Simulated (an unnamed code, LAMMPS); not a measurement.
## Li+ PF6- in trimethyl phosphate and 1,3-dioxolane at 400 K (173 atoms) in motion

How do the atoms of Li+ PF6- in trimethyl phosphate and 1,3-dioxolane at 400 K (173 atoms) move, and what local order do they keep?

Calculated with the unnamed code; Kohn-Sham DFT, PBE+D3(BJ), PAW (set soft_2), plane waves.

### Step 1. Starting point

The cell holds 173 atoms: 33 C, 34 O, 8 P, 84 H, 12 F and 2 Li. Its edges and angles: a = 12.548 Å, b = 12.548 Å, c = 12.548 Å, α = 90.0°, β = 90.0°, γ = 90.0°. 6 trimethyl phosphate, 5 1,3-dioxolane, 2 Li+, 2 PF6- placed at random, at 1.27 g/cm³; overlaps pushed apart, then 10 ps at 550 K with stiff harmonic cages for PF6 and BF4 with UFF radii; Joung-Cheatham ions (J. Phys. Chem. B 112, 9020 (2008)); MMFF94 bonds, angles, torsions, charges and radii (Halgren, J. Comput. Chem. 17, 490 (1996)) in harmonic and 12-6 forms; charges of ions scaled by 0.8. Snapshot after 30 ps at 400 K and fixed volume.

Before any run, some limits are plain. The network of contacts between molecules at the start is that of the classical potential that made the cell. The density was typed from a rule of thumb and may lie off the real one at this temperature. Sampling is at Γ alone, for a cell whose shortest periodic width is 13 Å.

### Step 2. How the cell was made

A classical potential makes the cell.

This step: classical MD, stiff harmonic cages for PF6 and BF4 with UFF radii; Joung-Cheatham ions (J. Phys. Chem. B 112, 9020 (2008)); MMFF94 bonds, angles, torsions, charges and radii (Halgren, J. Comput. Chem. 17, 490 (1996)) in harmonic and 12-6 forms; charges of ions scaled by 0.8 (LAMMPS 22 Jul 2025 - Update 4).

File in.lmp:

```
# Li+ PF6- in trimethyl phosphate and 1,3-dioxolane
units real
atom_style full
boundary p p p
bond_style harmonic
angle_style harmonic
dihedral_style opls
improper_style harmonic
special_bonds lj 0 0 0.5 coul 0 0 0.75
read_data data.lmp
neigh_modify delay 0 every 1 check yes one 4000
comm_modify cutoff 12.0
timestep 0.5
thermo_style custom step time temp pe press density
thermo_modify norm yes
# push overlapping molecules apart
pair_style soft 2.6
pair_coeff * * 0.0
variable a equal ramp(1,60)
fix ad all adapt 1 pair soft a * * v_a
velocity all create 550 225385 mom yes dist gaussian
fix lim all nve/limit 0.03
fix lan all langevin 550 550 50 225386 zero yes
thermo 1000
run 3000 post no
unfix ad
pair_style lj/cut/coul/long 9.0
pair_modify mix arithmetic tail yes
pair_coeff 1 1 0.0678 3.3680   # C
pair_coeff 2 2 0.0763 3.0430   # O
pair_coeff 3 3 0.2596 3.1940   # P
pair_coeff 4 4 0.0763 3.0960   # O
pair_coeff 5 5 0.0216 2.5400   # H
pair_coeff 6 6 0.3050 3.6946   # P
# [... 20 lines left out ...]
compute msd all msd com yes
thermo 7500
fix md all nvt temp 400 400 100
run 30000 post no
print "== T400: mean square displacement over the hold $(c_msd[4]:%.2f) A^2"
unfix md
uncompute msd
write_dump all custom T400.dump id type xs ys zs modify sort id
```

Command:

```sh
$ lmp -in in.lmp -log none -nocite
```

Numbers of over 12 decimals in the logs are rounded to 6 here.

What it wrote:

```text
LAMMPS (22 Jul 2025 - Update 4)
Reading data file ...
  orthogonal box = (0 0 0) to (12.5481 12.5481 12.5481)
  173 atoms
  orthogonal box = (0 0 0) to (12.5481 12.5481 12.5481)
  187 bonds
  262 angles
  213 dihedrals
WARNING: Bond/angle/dihedral extent > half of periodic box length
   Step          Time           Temp          PotEng         Press         Density
         0   0              550            0.87516335     14325.037      1.272999
      1000   500            530.53454      2.0174549      20923.787      1.272999
      2000   1000           496.48898      1.9323337      20783.352      1.272999
      3000   1500           487.84407      1.9919114      28209.68       1.272999
WARNING: Bond/angle/dihedral extent > half of periodic box length
PPPM initialization ...
  G vector (1/distance) = 0.30283374
  grid = 8 8 8
[... 31 lines left out ...]
WARNING: Bond/angle/dihedral extent > half of periodic box length
   Step          Time           Temp          PotEng         Press         Density
[... 4 lines left out ...]
WARNING: Bond/angle/dihedral extent > half of periodic box length
WARNING: Bond/angle/dihedral extent > half of periodic box length
   Step          Time           Temp          PotEng         Press         Density
[... 2 lines left out ...]
     30000   29000          424.79228     -3.784658       232.32221      1.272999
     37500   36500          396.04276     -3.7160118     -2517.188       1.272999
     45000   44000          389.53534     -3.8924003     -542.48635      1.272999
     47000   46000          386.5819      -3.8544263     -3003.8659      1.272999
WARNING: Bond/angle/dihedral extent > half of periodic box length
== T400: mean square displacement over the hold 10.30 A^2
```

The input also reads data.lmp (atoms, bonds and types; not printed here).

### Step 3. Single point at the start

The forces at the start show how far the geometry lies from a minimum of this functional.

File input.yaml:

```yaml
crystal:
  lattice:
    - [12.5481, 0.0, 0.0]
    - [0.0, 12.5481, 0.0]
    - [0.0, 0.0, 12.5481]
  atoms:
    - { symbol: C, position: [0.52648, 0.80872, 0.21207] }
    - { symbol: O, position: [0.61591, 0.82833, 0.27667] }
    - { symbol: P, position: [0.58845, 0.83352, 0.40434] }
    - { symbol: O, position: [0.47529, 0.83466, 0.44424] }
    - { symbol: O, position: [0.65418, 0.73527, 0.4541] }
    - { symbol: C, position: [0.6509, 0.7386, 0.56553] }
    - { symbol: O, position: [0.66235, 0.92987, 0.45212] }
    - { symbol: C, position: [0.77159, 0.9405, 0.4209] }
    - { symbol: H, position: [0.50439, 0.72536, 0.22034] }
    - { symbol: H, position: [0.46807, 0.84793, 0.25539] }
    - { symbol: H, position: [0.54561, 0.84108, 0.13124] }
    - { symbol: H, position: [0.68329, 0.6688, 0.60264] }
    - { symbol: H, position: [0.56692, 0.75278, 0.58902] }
    - { symbol: H, position: [0.70693, 0.80101, 0.58993] }
    - { symbol: H, position: [0.77368, 0.01554, 0.38331] }
    - { symbol: H, position: [0.81689, 0.94859, 0.4958] }
    - { symbol: H, position: [0.79788, 0.87042, 0.37437] }
    - { symbol: C, position: [0.99277, 0.89418, 0.1993] }
    - { symbol: O, position: [0.09511, 0.85896, 0.15716] }
    - { symbol: P, position: [0.13724, 0.74285, 0.19756] }
    - { symbol: O, position: [0.0565, 0.65479, 0.17739] }
    - { symbol: O, position: [0.24976, 0.72294, 0.14093] }
    - { symbol: C, position: [0.24979, 0.73573, 0.03347] }
    - { symbol: O, position: [0.16436, 0.76581, 0.32653] }
    - { symbol: C, position: [0.21473, 0.8643, 0.35296] }
    - { symbol: H, position: [0.96688, 0.83955, 0.26931] }
    - { symbol: H, position: [0.99617, 0.97376, 0.22517] }
    - { symbol: H, position: [0.93897, 0.89057, 0.12716] }
    - { symbol: H, position: [0.32906, 0.71179, 0.01094] }
    - { symbol: H, position: [0.23443, 0.82004, 0.0103] }
    - { symbol: H, position: [0.18582, 0.69017, 0.99794] }
    - { symbol: H, position: [0.23507, 0.8622, 0.44052] }
    [... 135 atom lines left out ...]
    - { symbol: F, position: [0.9843, 0.25163, 0.10671] }
    - { symbol: F, position: [0.99755, 0.31467, 0.93323] }
    - { symbol: F, position: [0.15361, 0.27343, 0.03285] }
    - { symbol: F, position: [0.09654, 0.44433, 0.97606] }
    - { symbol: Li, position: [0.3765, 0.7371, 0.50795] }
    - { symbol: Li, position: [0.95944, 0.53636, 0.15967] }
kpoints:
  mp_grid: { grid: [1, 1, 1] }
hamiltonian:
  xc: pbe
  dispersion: d3bj
scf:
  occupations: { method: fermi_dirac, width: 0.025 }
output:
  forces: true
```

Command:

```sh
$ dft run input.yaml --threads 4 --pin off --max-ram 8192MiB --backend cpu --events-out ev --progress --plain --runs-dir out
```

What it wrote:

```text
Engine: dft, aarch64-unknown-linux-gnu
Pseudopotentials: kind: paw
Pseudopotential: C, paw, valence charge 4, recommended cutoff 420 eV (normal), C.paw
Pseudopotential: O, paw, valence charge 6, recommended cutoff 420 eV (normal), O.paw
Pseudopotential: P, paw, valence charge 5, recommended cutoff 420 eV (normal), P.paw
Pseudopotential: H, paw, valence charge 1, recommended cutoff 420 eV (normal), H.paw
Pseudopotential: F, paw, valence charge 7, recommended cutoff 420 eV (normal), F.paw
Pseudopotential: Li, paw, valence charge 3, recommended cutoff 420 eV (normal), Li.paw
[... 5 lines on functional and potentials left out ...]
Crystal: 173 atoms, lattice volume = 1975.759 Å³
Basis set: ecut = 420 eV, 38497 PW (Γ), exchange–correlation on 180×180×180 points (8 copies of the dense FFT grid, shifted against one another)
Bands: 448, of which v1, the nominal top of the filled ones, is band 275 counted from 1 (274 counted from 0)
Symmetry: 1 space group operations
Space group: P1 (ITA 1), of the structure as read, at distance tolerance 1.3e-4 Å
k-points: 1
[... 13 lines on functional and potentials left out ...]
Initial density: superposition of atomic densities (neutral atoms: chi_scale 0, normalization atom), corrected by the library's trained network
Initial wavefunctions: pseudopotential atomic-orbital guess
Functional: x = pbe(κ = 0.804, μ = 0.219515), c = pbe(β = 0.066725)
SCF iter   1: F=—  HF=-45075.533182 eV  |F-HF|=—  |Δ(HF+E_count)|=         —  Δρ=5.79e-3  dr2=8.24e-1  ethr=1.77e-3  ⟨swp⟩=6.0  Hψ=2214  notcnv=0  defer=150
preconditioner: auto → Resta (q_TF=auto, 2.205 Å⁻¹)  ε∞=2.4  [insulator: Δε(μ)=4.853 eV  Ē_g=16.532 eV  σ=0.025 eV  W_gap=1.00  n_scr=364 (ndim 8)  ℏωp=19.4 eV  f_vac=0.290  D(μ)=0.00/eV (n_scr^D=0)  ε∞_Penn≈2.4]
SCF iter   2: F=—  HF=-45075.341495 eV  |F-HF|=—  |Δ(HF+E_count)|=   1.92e-1  Δρ=3.04e-3  dr2=1.85e-1  ethr=1.50e-4  ⟨swp⟩=2.0  Hψ=639  notcnv=0  defer=164
SCF iter   3: F=—  HF=-45075.316921 eV  |F-HF|=—  |Δ(HF+E_count)|=   2.46e-2  Δρ=1.34e-3  dr2=4.87e-2  ethr=3.37e-5  ⟨swp⟩=4.0  Hψ=566  notcnv=0  defer=35
automatic band count: iteration 3 solves 319 bands in place of 448: the levels show a gap, and the empty bands left out lie too high to hold charge; the band table lists the bands solved (type scf.n_extra_bands for more)
SCF iter   4: F=—  HF=-45075.307686 eV  |F-HF|=—  |Δ(HF+E_count)|=   9.24e-3  Δρ=4.67e-4  dr2=5.42e-3  ethr=8.86e-6  ⟨swp⟩=3.0  Hψ=571  notcnv=0  defer=35
SCF iter   5: F=—  HF=-45075.306981 eV  |F-HF|=—  |Δ(HF+E_count)|=   7.05e-4  Δρ=2.67e-4  dr2=1.34e-3  ethr=9.86e-7  ⟨swp⟩=3.0  Hψ=644  notcnv=0  defer=35
SCF iter   6: F=—  HF=-45075.306745 eV  |F-HF|=—  |Δ(HF+E_count)|=   2.36e-4  Δρ=1.13e-4  dr2=2.21e-4  ethr=2.43e-7  ⟨swp⟩=3.0  Hψ=544  notcnv=0  defer=35
SCF iter   7: F=—  HF=-45075.306732 eV  |F-HF|=—  |Δ(HF+E_count)|=   1.32e-5  Δρ=2.99e-5  dr2=1.85e-5  ethr=4.01e-8  ⟨swp⟩=3.0  Hψ=584  notcnv=0  defer=35
SCF iter   8: F=—  HF=-45075.310089 eV  |F-HF|=—  |Δ(HF+E_count)|=   3.36e-3  Δρ=1.38e-5  dr2=3.46e-6  ethr=3.37e-9  ⟨swp⟩=3.0  Hψ=623  notcnv=0  defer=35
SCF iter   9: F=—  HF=-45075.310088 eV  |F-HF|=—  |Δ(HF+E_count)|=   3.70e-7  Δρ=5.46e-6  dr2=5.37e-7  ethr=6.29e-10  ⟨swp⟩=2.0  Hψ=552  notcnv=0  defer=35
SCF iter  10: F=-45075.310088 eV  HF=-45075.310088 eV  |F-HF|=1.57e-8  |Δ(HF+E_count)|=   3.95e-8  Δρ=1.69e-6  dr2=5.86e-8  ethr=1.82e-11  ⟨swp⟩=5.0  Hψ=1201  notcnv=0
SCF 1 converged in 10 iterations: F = -45075.310088 eV  dr2 = 5.86e-8
  greatest PAW one-centre occupation: 1.000 electrons in one spin orbital (limit 2), on the Li atom at site 172 (counted from 0), in its partial waves of l = 0
SCF converged after 10 iterations
Free energy (F): -45075.310088 eV
Harris-Foulkes:  -45075.310088 eV  (|F-HF|=1.57e-8)
Internal energy: -45075.310088 eV  (E = F + TS)
E sigma→0 (E₀):  -45075.310088 eV
Fermi energy:    1.868539 eV
--- Per-component energies (eV) ---
  E_band       = -4839.740895
  E_kinetic    = 13337.322230
  E_local      = -52665.350813  (includes V_loc(G=0)·N_el)
  E_nonlocal   = 3726.012408
  E_hartree    = 20520.845727
  E_xc         = -6330.286472
  E_vxc        = -7890.800093  (∫ρ·V_xc dr)
  E_paw        = -15712.165018  (= ΣΔE_a)
  E_vpaw       = -2388.609942  (= ΣTr[D̂ρ^β])
  E_aug_tail   = -0.007463  (compensation charges beyond the density's cutoff)
  E_ewald      = -7942.794174
  E_disp       = -8.886513  (pairwise vdW)
  E_smearing   = -0.000000  (= −TS)
  E_closure    = 0.000000  (closes the sum)
  Σ components = -45075.310088   (vs F -45075.310088, Δ=0.00e0)
--- Forces (eV/Å), atoms counted from 1 ---
  atom   1  C      0.39970686    -0.56488019    -0.97208857
  atom   2  O      1.38649844     0.05474166     2.59621492
  atom   3  P      1.76824102     0.34326994     0.93356631
  atom   4  O      1.22859076     0.61649565    -1.21744494
  atom   5  O     -0.32461519    -0.74251368    -2.31605085
  atom   6  C     -0.12189298     0.95416526     1.37875528
  atom   7  O     -2.35427288    -0.49949990    -0.56977072
  atom   8  C      0.04844254    -0.86264724     1.04773866
  atom   9  H      0.04780019    -0.55985678    -0.87634701
  atom  10  H     -2.46862759     1.39812495    -0.15563663
  atom  11  H     -0.51558090    -0.49343165     0.69843138
  atom  12  H      0.02023325    -1.07941452    -0.15569412
  atom  13  H      0.57833155    -0.08760720     0.52821044
  atom  14  H     -0.35436994     0.25729415     0.41395401
[...]
atom 172  Li     0.09689969    -0.19944919     0.40264887
  atom 173  Li     0.26588528     0.08971575     0.15095677
  max |Σ_I F_I| component: 1.14e-4 eV/Å
```

Run time: 21 s. Hardware: 4 threads of Arm Neoverse V2, shared host; peak memory 2.8 GiB; 70 s of CPU time.

The column dr2 measures how far the density is from self-consistency, as an energy; F and HF (Harris–Foulkes) agree once it is small.

Numbers from this run:

```yaml
free_energy: -45075.3101 eV
free_energy_per_atom: -260.5509 eV/atom
scf_cycles: 10
r_m_s_force_component: 1.046 eV/Å
longest_force: 4.828 eV/Å
fermi_energy: 1.869 eV
```

The r.m.s. force component of 1.0 eV/Å sets the starting point.

Neighbours are counted within 1.34 Å (H-C), 1.73 Å (O-C), 2.08 Å (O-P), 2.27 Å (O-Li), 1.85 Å (C-C), 2.00 Å (F-P), 2.16 Å (F-Li).

Length of the force by element and coordination:

```tsv
element	coordination	atoms	mean length of the force (eV/Å)	spread	least	most
C	all	33	2.27	1.00	0.594	4.70
F	all	12	1.17	0.560	0.460	2.19
F	1	11	1.18	0.583	0.460	2.19
F	2	1	1.02	0	1.02	1.02
H	all	84	1.13	0.568	0.275	3.53
Li	all	2	0.389	0.0705	0.319	0.460
O	all	34	1.82	1.06	0.331	4.83
O	1	1	0.670	0	0.670	0.670
O	2	31	1.89	1.08	0.331	4.83
O	3	2	1.40	0.295	1.10	1.69
P	all	8	2.59	0.731	1.52	3.78
P	4	6	2.73	0.699	2.03	3.78
P	6	2	2.20	0.682	1.52	2.88
```

[end of part 1 of 3]

[Logs are printed without paths, hosts, clocks, repeated set-up lines and the standing remarks that a program may print on its own settings, such as how far it seeks lower states.]

[Hosts, paths, dates, database ids (printed as entryN), source tags and the programs' standing remarks are cut or masked in the printed files.]

[The MMFF94 radii named for the starting cell were scaled by 0.96; in molecules described by MMFF94, hydrogen bound to N, O or S took a small fixed 12-6 site in their place.]
